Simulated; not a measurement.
# KCrF3: parallel and opposed starts

Aim: find out whether KCrF3 carries moments, and which collinear order costs least.

Program: an electronic-structure code. Level of theory: LDA with U = 2.8 eV on Cr d; plane-wave spin-polarised DFT, collinear, default PAW files, self-consistent single point. Results are calculated unless marked as measured.

Report form: the programs' logs are mostly left out.

## 1. The starting structure

The structure is tetragonal, space group P4/mmm (No. 123). Conventional cell: a = 4.094 Å, b = 4.094 Å, c = 4.601 Å, α = 90.00°, β = 90.00°, γ = 90.00°. Nearest to K lie 12 F at 2.89 to 3.08 Å. Cr has 6 F at 2.05 to 2.30 Å nearest. Nearest to F lie 2 Cr at 2.30 Å and 4 K at 2.89 Å. F has 2 Cr at 2.05 Å and 4 K at 3.08 Å nearest. Farther neighbours and most contacts between anions are not listed.

## 2. Start 1: ferro +

A self-consistent run from these starting moments shows which magnetic state they lead to.

All moments start parallel, the simplest order.

Contents of input.yaml:

```yaml
crystal:
  lattice:
    - [4.09361, 0.0, 0.0]
    - [0.0, 4.09361, 0.0]
    - [0.0, 0.0, 4.600637]
  atoms:
    - { symbol: K, position: [0.5, 0.5, 0.5] }
    - { symbol: Cr, position: [0.0, 0.0, 0.0], spin: 3.0 }
    - { symbol: F, position: [0.0, 0.0, 0.5] }
    - { symbol: F, position: [0.0, 0.5, 0.0] }
    - { symbol: F, position: [0.5, 0.0, 0.0] }
magnetization:
  spin_polarized: true
kpoints:
  mp_grid: { grid: [6, 6, 6] }
hamiltonian:
  xc: lda
  hubbard:
    sites: [{ species: Cr, l: d, u_eff: 2.8 }]
    projectors: ortho-atomic
scf:
  occupations: { method: fermi_dirac, width: 0.05 }
checkpoint:
  write: ground.run
  compress: false
  write_wavefunctions: false
  write_every: 100000
```

The run is started by

```console
dft run input.yaml --threads 4 --pin off --max-ram 8192MiB --backend cpu --events-out ev --progress --plain --runs-dir out
```

The job ended after 17 s (4 threads of Arm Neoverse V1, shared host; peak memory 0.95 GiB).

Site moment by atom:

| atom | site moment (μB) |
| --- | --- |
| K1 | 0.00 |
| Cr2 | 3.16 |
| F3 | 0.05 |
| F4 | 0.01 |
| F5 | 0.01 |

The run ends ferromagnetic, with moments up to 3.16 μB.

## 3. Start 2: antiferro q=(1/2,1/2,1/2) +−

Wavevectors q are in fractions of the reciprocal vectors of the first cell as typed.

Now an order with opposed moments, at the same cutoff and smearing.

The shells start from the occupation matrices of the lowest run so far, in the hope that the orders share one orbital state.

This order needs a doubled cell of 10 atoms.

Contents of input.yaml:

```yaml
crystal:
  lattice:
    - [8.18722, 0.0, 0.0]
    - [4.09361, 4.09361, 0.0]
    - [4.09361, 0.0, 4.600637]
  atoms:
    - { symbol: K, position: [0.75, 0.5, 0.5] }
    - { symbol: K, position: [0.25, 0.5, 0.5] }
    - { symbol: Cr, position: [0.0, 0.0, 0.0], spin: 3.0 }
    - { symbol: Cr, position: [0.5, 0.0, 0.0], spin: -3.0 }
    - { symbol: F, position: [0.75, 0.0, 0.5] }
    - { symbol: F, position: [0.25, 0.0, 0.5] }
    - { symbol: F, position: [0.75, 0.5, 0.0] }
    - { symbol: F, position: [0.25, 0.5, 0.0] }
    - { symbol: F, position: [0.25, 0.0, 0.0] }
    - { symbol: F, position: [0.75, 0.0, 0.0] }
magnetization:
  spin_polarized: true
kpoints:
  mp_grid: { grid: [3, 6, 6] }
hamiltonian:
  xc: lda
  hubbard:
    occupation_matrices:
      a1_more:
        matrix:
          - [0.9608, 0.0, 0.0, 0.0, 0.0]
          - [0.0, 0.9937, 0.0, 0.0, 0.0]
          - [0.0, 0.0, 0.9937, 0.0, 0.0]
          - [0.0, 0.0, 0.0, 0.1855, 0.0]
          - [0.0, 0.0, 0.0, 0.0, 0.9903]
      a1_less:
        matrix:
          - [0.076, 0.0, 0.0, 0.0, 0.0]
          - [0.0, 0.0386, 0.0, 0.0, 0.0]
          - [0.0, 0.0, 0.0386, 0.0, 0.0]
          - [0.0, 0.0, 0.0, 0.1143, 0.0]
          - [0.0, 0.0, 0.0, 0.0, 0.0506]
    sites:
      - { site: 2, l: d, u_eff: 2.8, starting_ns: [{ spin: up, occupation_matrix: a1_more }, { spin: down, occupation_matrix: a1_less }] }
      - { site: 3, l: d, u_eff: 2.8, starting_ns: [{ spin: up, occupation_matrix: a1_less }, { spin: down, occupation_matrix: a1_more }] }
    projectors: ortho-atomic
scf:
  occupations: { method: fermi_dirac, width: 0.05 }
  lower_state_search: "off"
checkpoint:
  write: ground.run
  compress: false
  write_wavefunctions: false
  write_every: 100000
```

It took 4.4 s on 4 threads; peak memory 0.8 GiB.

Site moment by atom:

| atom | site moment (μB) |
| --- | --- |
| K1 | 0.00 |
| K2 | 0.00 |
| Cr3 | 3.14 |
| Cr4 | -3.14 |
| F5 | 0.00 |
| F6 | 0.00 |
| F7 | 0.00 |
| F8 | 0.00 |
| F9 | 0.00 |
| F10 | 0.00 |

The run ends antiferromagnetic, with moments up to 3.14 μB, 2.34 meV an atom below the first run in free energy.

## 4. Run 3 (antiferro q=(0,1/2,1/2) +−)

To compare like with like, the orbital state of the lowest run so far is carried over.

This order needs a doubled cell of 10 atoms.

This run holds the same structure in another cell (a 8.187 → 4.094 Å, b 5.789 → 8.187 Å, α 62.0 → 48.3°, β 48.3 → 90.0°, γ 45.0 → 90.0°).

Contents of input.yaml:

```yaml
crystal:
  lattice:
    - [4.09361, 0.0, 0.0]
    - [0.0, 8.18722, 0.0]
    - [0.0, 4.09361, 4.600637]
  atoms:
    - { symbol: K, position: [0.5, 0.0, 0.5] }
    - { symbol: K, position: [0.5, 0.5, 0.5] }
    - { symbol: Cr, position: [0.0, 0.0, 0.0], spin: 3.0 }
    - { symbol: Cr, position: [0.0, 0.5, 0.0], spin: -3.0 }
    - { symbol: F, position: [0.0, 0.75, 0.5] }
    - { symbol: F, position: [0.0, 0.25, 0.5] }
    - { symbol: F, position: [0.0, 0.25, 0.0] }
    - { symbol: F, position: [0.0, 0.75, 0.0] }
    - { symbol: F, position: [0.5, 0.0, 0.0] }
    - { symbol: F, position: [0.5, 0.5, 0.0] }
magnetization:
  spin_polarized: true
kpoints:
  mp_grid: { grid: [6, 3, 6] }
hamiltonian:
  xc: lda
  hubbard:
    occupation_matrices:
      a1_more:
        matrix:
          - [0.9741, 0.0, 0.0, 0.0, 0.0]
          - [0.0, 0.9931, 0.0, 0.0, 0.0]
          - [0.0, 0.0, 0.9931, 0.0, 0.0]
          - [0.0, 0.0, 0.0, 0.16, 0.0]
          - [0.0, 0.0, 0.0, 0.0, 0.9896]
      a1_less:
        matrix:
          - [0.0816, 0.0, 0.0, 0.0, 0.0]
          - [0.0, 0.0412, 0.0, 0.0, 0.0]
          - [0.0, 0.0, 0.0412, 0.0, 0.0]
          - [0.0, 0.0, 0.0, 0.1154, 0.0]
          - [0.0, 0.0, 0.0, 0.0, 0.0547]
    sites:
      - { site: 2, l: d, u_eff: 2.8, starting_ns: [{ spin: up, occupation_matrix: a1_more }, { spin: down, occupation_matrix: a1_less }] }
      - { site: 3, l: d, u_eff: 2.8, starting_ns: [{ spin: up, occupation_matrix: a1_less }, { spin: down, occupation_matrix: a1_more }] }
    projectors: ortho-atomic
scf:
  occupations: { method: fermi_dirac, width: 0.05 }
  lower_state_search: "off"
checkpoint:
  write: ground.run
  compress: false
  write_wavefunctions: false
  write_every: 100000
```

Wall time 6.8 s (4 threads); peak memory 0.86 GiB; 26 s of CPU time.

Site moment by atom:

| atom | site moment (μB) |
| --- | --- |
| K1 | 0.00 |
| K2 | 0.00 |
| Cr3 | 3.14 |
| Cr4 | -3.14 |
| F5 | 0.00 |
| F6 | 0.00 |
| F7 | 0.00 |
| F8 | 0.00 |
| F9 | 0.02 |
| F10 | -0.02 |

The run ends antiferromagnetic, with moments up to 3.14 μB, 2.18 meV an atom below the first run in free energy.

## 5. Order 4, typed as antiferro q=(0,0,1/2) +−

To compare like with like, the orbital state of the lowest run so far is carried over.

This order needs a doubled cell of 10 atoms.

This run holds the same structure in another cell (b 8.187 → 4.094 Å, c 6.158 → 9.201 Å, α 48.3 → 90.0°).

input.yaml, the sections that differ from step 4:

```yaml
crystal:
  lattice:
    - [4.09361, 0.0, 0.0]
    - [0.0, 4.09361, 0.0]
    - [0.0, 0.0, 9.201274]
  atoms:
    - { symbol: K, position: [0.5, 0.5, 0.25] }
    - { symbol: K, position: [0.5, 0.5, 0.75] }
    - { symbol: Cr, position: [0.0, 0.0, 0.0], spin: 3.0 }
    - { symbol: Cr, position: [0.0, 0.0, 0.5], spin: -3.0 }
    - { symbol: F, position: [0.0, 0.0, 0.25] }
    - { symbol: F, position: [0.0, 0.0, 0.75] }
    - { symbol: F, position: [0.0, 0.5, 0.0] }
    - { symbol: F, position: [0.0, 0.5, 0.5] }
    - { symbol: F, position: [0.5, 0.0, 0.0] }
    - { symbol: F, position: [0.5, 0.0, 0.5] }
kpoints:
  mp_grid: { grid: [6, 6, 3] }
# magnetization, hamiltonian, scf, checkpoint: as in step 4
```

Elapsed: 4.8 s, on 4 threads; peak memory 0.73 GiB; 18 s of CPU time.

The run ends antiferromagnetic, with moments up to 3.15 μB, 1.75 meV an atom below the first run in free energy.

## 6. Run 5 (antiferro q=(1/2,1/2,0) +−)

To compare like with like, the orbital state of the lowest run so far is carried over.

This order needs a doubled cell of 10 atoms.

This run holds the same structure in another cell (a 4.094 → 8.187 Å, b 4.094 → 5.789 Å, c 9.201 → 4.601 Å, γ 90.0 → 45.0°).

input.yaml, the sections that differ from step 5:

```yaml
crystal:
  lattice:
    - [8.18722, 0.0, 0.0]
    - [4.09361, 4.09361, 0.0]
    - [0.0, 0.0, 4.600637]
  atoms:
    - { symbol: K, position: [0.0, 0.5, 0.5] }
    - { symbol: K, position: [0.5, 0.5, 0.5] }
    - { symbol: Cr, position: [0.0, 0.0, 0.0], spin: 3.0 }
    - { symbol: Cr, position: [0.5, 0.0, 0.0], spin: -3.0 }
    - { symbol: F, position: [0.0, 0.0, 0.5] }
    - { symbol: F, position: [0.5, 0.0, 0.5] }
    - { symbol: F, position: [0.75, 0.5, 0.0] }
    - { symbol: F, position: [0.25, 0.5, 0.0] }
    - { symbol: F, position: [0.25, 0.0, 0.0] }
    - { symbol: F, position: [0.75, 0.0, 0.0] }
kpoints:
  mp_grid: { grid: [3, 6, 6] }
# magnetization, hamiltonian, scf, checkpoint: as in step 5
```

The job ended after 4.7 s (4 threads; peak memory 0.79 GiB; 18 s of CPU time).

The run ends antiferromagnetic, with moments up to 3.14 μB, 0.469 meV an atom above the first run in free energy.

## 7. Start 6: antiferro q=(0,1/2,0) +−

The shells start from the occupation matrices of the lowest run so far, in the hope that the orders share one orbital state.

This order needs a doubled cell of 10 atoms.

This run holds the same structure in another cell (a 8.187 → 4.094 Å, b 5.789 → 8.187 Å, γ 45.0 → 90.0°).

input.yaml, the sections that differ from step 6:

```yaml
crystal:
  lattice:
    - [4.09361, 0.0, 0.0]
    - [0.0, 8.18722, 0.0]
    - [0.0, 0.0, 4.600637]
  atoms:
    - { symbol: K, position: [0.5, 0.25, 0.5] }
    - { symbol: K, position: [0.5, 0.75, 0.5] }
    - { symbol: Cr, position: [0.0, 0.0, 0.0], spin: 3.0 }
    - { symbol: Cr, position: [0.0, 0.5, 0.0], spin: -3.0 }
    - { symbol: F, position: [0.0, 0.0, 0.5] }
    - { symbol: F, position: [0.0, 0.5, 0.5] }
    - { symbol: F, position: [0.0, 0.25, 0.0] }
    - { symbol: F, position: [0.0, 0.75, 0.0] }
    - { symbol: F, position: [0.5, 0.0, 0.0] }
    - { symbol: F, position: [0.5, 0.5, 0.0] }
kpoints:
  mp_grid: { grid: [6, 3, 6] }
# magnetization, hamiltonian, scf, checkpoint: as in step 6
```

Wall time 7.7 s (4 threads); peak memory 0.85 GiB; 30 s of CPU time.

The run ends antiferromagnetic, with moments up to 3.15 μB, 0.120 meV an atom above the first run in free energy.

## 8. Start 7: ferro +

The same order again, its shells started from the orbital state of the lowest run.

Contents of input.yaml:

```yaml
crystal:
  lattice:
    - [4.09361, 0.0, 0.0]
    - [0.0, 4.09361, 0.0]
    - [0.0, 0.0, 4.600637]
  atoms:
    - { symbol: K, position: [0.5, 0.5, 0.5] }
    - { symbol: Cr, position: [0.0, 0.0, 0.0], spin: 3.0 }
    - { symbol: F, position: [0.0, 0.0, 0.5] }
    - { symbol: F, position: [0.0, 0.5, 0.0] }
    - { symbol: F, position: [0.5, 0.0, 0.0] }
magnetization:
  spin_polarized: true
kpoints:
  mp_grid: { grid: [6, 6, 6] }
hamiltonian:
  xc: lda
  hubbard:
    occupation_matrices:
      a1_more:
        matrix:
          - [0.9741, 0.0, 0.0, 0.0, 0.0]
          - [0.0, 0.9931, 0.0, 0.0, 0.0]
          - [0.0, 0.0, 0.9931, 0.0, 0.0]
          - [0.0, 0.0, 0.0, 0.16, 0.0]
          - [0.0, 0.0, 0.0, 0.0, 0.9896]
      a1_less:
        matrix:
          - [0.0816, 0.0, 0.0, 0.0, 0.0]
          - [0.0, 0.0412, 0.0, 0.0, 0.0]
          - [0.0, 0.0, 0.0412, 0.0, 0.0]
          - [0.0, 0.0, 0.0, 0.1154, 0.0]
          - [0.0, 0.0, 0.0, 0.0, 0.0547]
    sites:
      - { site: 1, l: d, u_eff: 2.8, starting_ns: [{ spin: up, occupation_matrix: a1_more }, { spin: down, occupation_matrix: a1_less }] }
    projectors: ortho-atomic
scf:
  occupations: { method: fermi_dirac, width: 0.05 }
  lower_state_search: "off"
checkpoint:
  write: ground.run
  compress: false
  write_wavefunctions: false
  write_every: 100000
```

Wall time 3.8 s (4 threads); peak memory 0.52 GiB.

The run ends ferromagnetic, with moments up to 3.16 μB.

It ends on the same state as the earlier run of this order.

## 9. Ranking

Lowest of the starts tried; no proof of the ground state. Ranking, by row:

| typed order | final state | order kept | energy over the lowest (meV an atom) | energy (meV a magnetic atom) | largest moment (μB) | net moment (μB a cell) | atoms |
| --- | --- | --- | --- | --- | --- | --- | --- |
| antiferro q=(1/2,1/2,1/2) +- | antiferromagnetic | yes | 0 | 0 | 3.136 | 0 | 10 |
| antiferro q=(0,1/2,1/2) +- | antiferromagnetic | yes | 0.161 | 0.804 | 3.142 | 0 | 10 |
| antiferro q=(0,0,1/2) +- | antiferromagnetic | yes | 0.583 | 2.915 | 3.147 | 0 | 10 |
| ferro + | ferromagnetic | yes | 2.337 | 11.68 | 3.159 | 4 | 5 |
| antiferro q=(0,1/2,0) +- | antiferromagnetic | yes | 2.457 | 12.28 | 3.151 | 0 | 10 |
| antiferro q=(1/2,1/2,0) +- | antiferromagnetic | yes | 2.805 | 14.03 | 3.144 | 0 | 10 |

## 10. Against a Heisenberg model

Couplings from a run on the lowest state (constrained moments), for some of the shells:

| pair | distance (Å) | mean J (meV) | range within the shell (meV) |
| --- | --- | --- | --- |
| Cr–Cr | 4.09 | -0.109 | 0 |
| Cr–Cr | 4.60 | -3.18 | 0 |
| Cr–Cr | 5.79 | -0.00321 | 0 |
| Cr–Cr | 6.16 | 0.0626 | 0 |
| Cr–Cr | 7.39 | -0.00135 | 0 |
| Cr–Cr | 8.19 | 0.0698 | 0 |
| Cr–Cr | 9.15 | -9.6e-4 | 0 |
| Cr–Cr | 9.20 | 0.0335 | 0 |

With E = −Σ J e·e over ordered pairs, summed pair by pair out to 10.87 Å, the orders cost (meV a magnetic atom):

| typed order | self-consistent | from the couplings |
| --- | --- | --- |
| antiferro q=(1/2,1/2,1/2) +- | 0.0 | 0.0 |
| antiferro q=(0,1/2,1/2) +- | 0.8 | 1.0 |
| antiferro q=(0,0,1/2) +- | 2.9 | 1.9 |
| ferro + | 11.7 | 13.7 |
| antiferro q=(0,1/2,0) +- | 12.3 | 13.7 |
| antiferro q=(1/2,1/2,0) +- | 14.0 | 13.7 |

## 11. What came out

```yaml
lowest_state_found: antiferromagnetic (typed antiferro q=(1/2,1/2,1/2) +−)
largest_site_moment_in_that_state: 3.14 μB
net_moment_a_cell_in_that_state: 0 μB
next_state: antiferromagnetic, 0.804 meV a magnetic atom higher
```

What this shows: Of the runs that finished, the antiferromagnetic state from the start «antiferro q=(1/2,1/2,1/2) +−» lies lowest, with moments up to 3.14 μB, 0.80 meV a magnetic atom below the next, another antiferromagnetic state. The two lowest states lie so close that the mesh, the functional or spin–orbit coupling could swap them. The moments on Cr change by no more than 1 % between the orders, so they keep their size. The couplings rank the orders otherwise than the self-consistent runs; why was not tested.

**Limits.** Only the starts of this study were tried; further patterns, canted and longer-period orders are not in the ranking. The cell is a computed entry of a database, at its computed volume; whether it is the phase that this substance takes at low temperature was not checked, so the results belong to this structure alone. The program's own search for lower states was off in the run that this rests on.

[Logs and program files are shortened in this print: banners, set-up blocks, solver, clock and traceback lines can be left out without a mark of their own.]

[Logs are printed without paths, hosts, clocks, repeated set-up lines and the standing remarks that a program may print on its own settings, such as how far it seeks lower states.]

[Hosts, paths, dates, database ids (printed as entryN), source tags and the programs' standing remarks are cut or masked in the printed files.]

[Where a cell is said to come from a database of computed structures, the database is the Materials Project.]
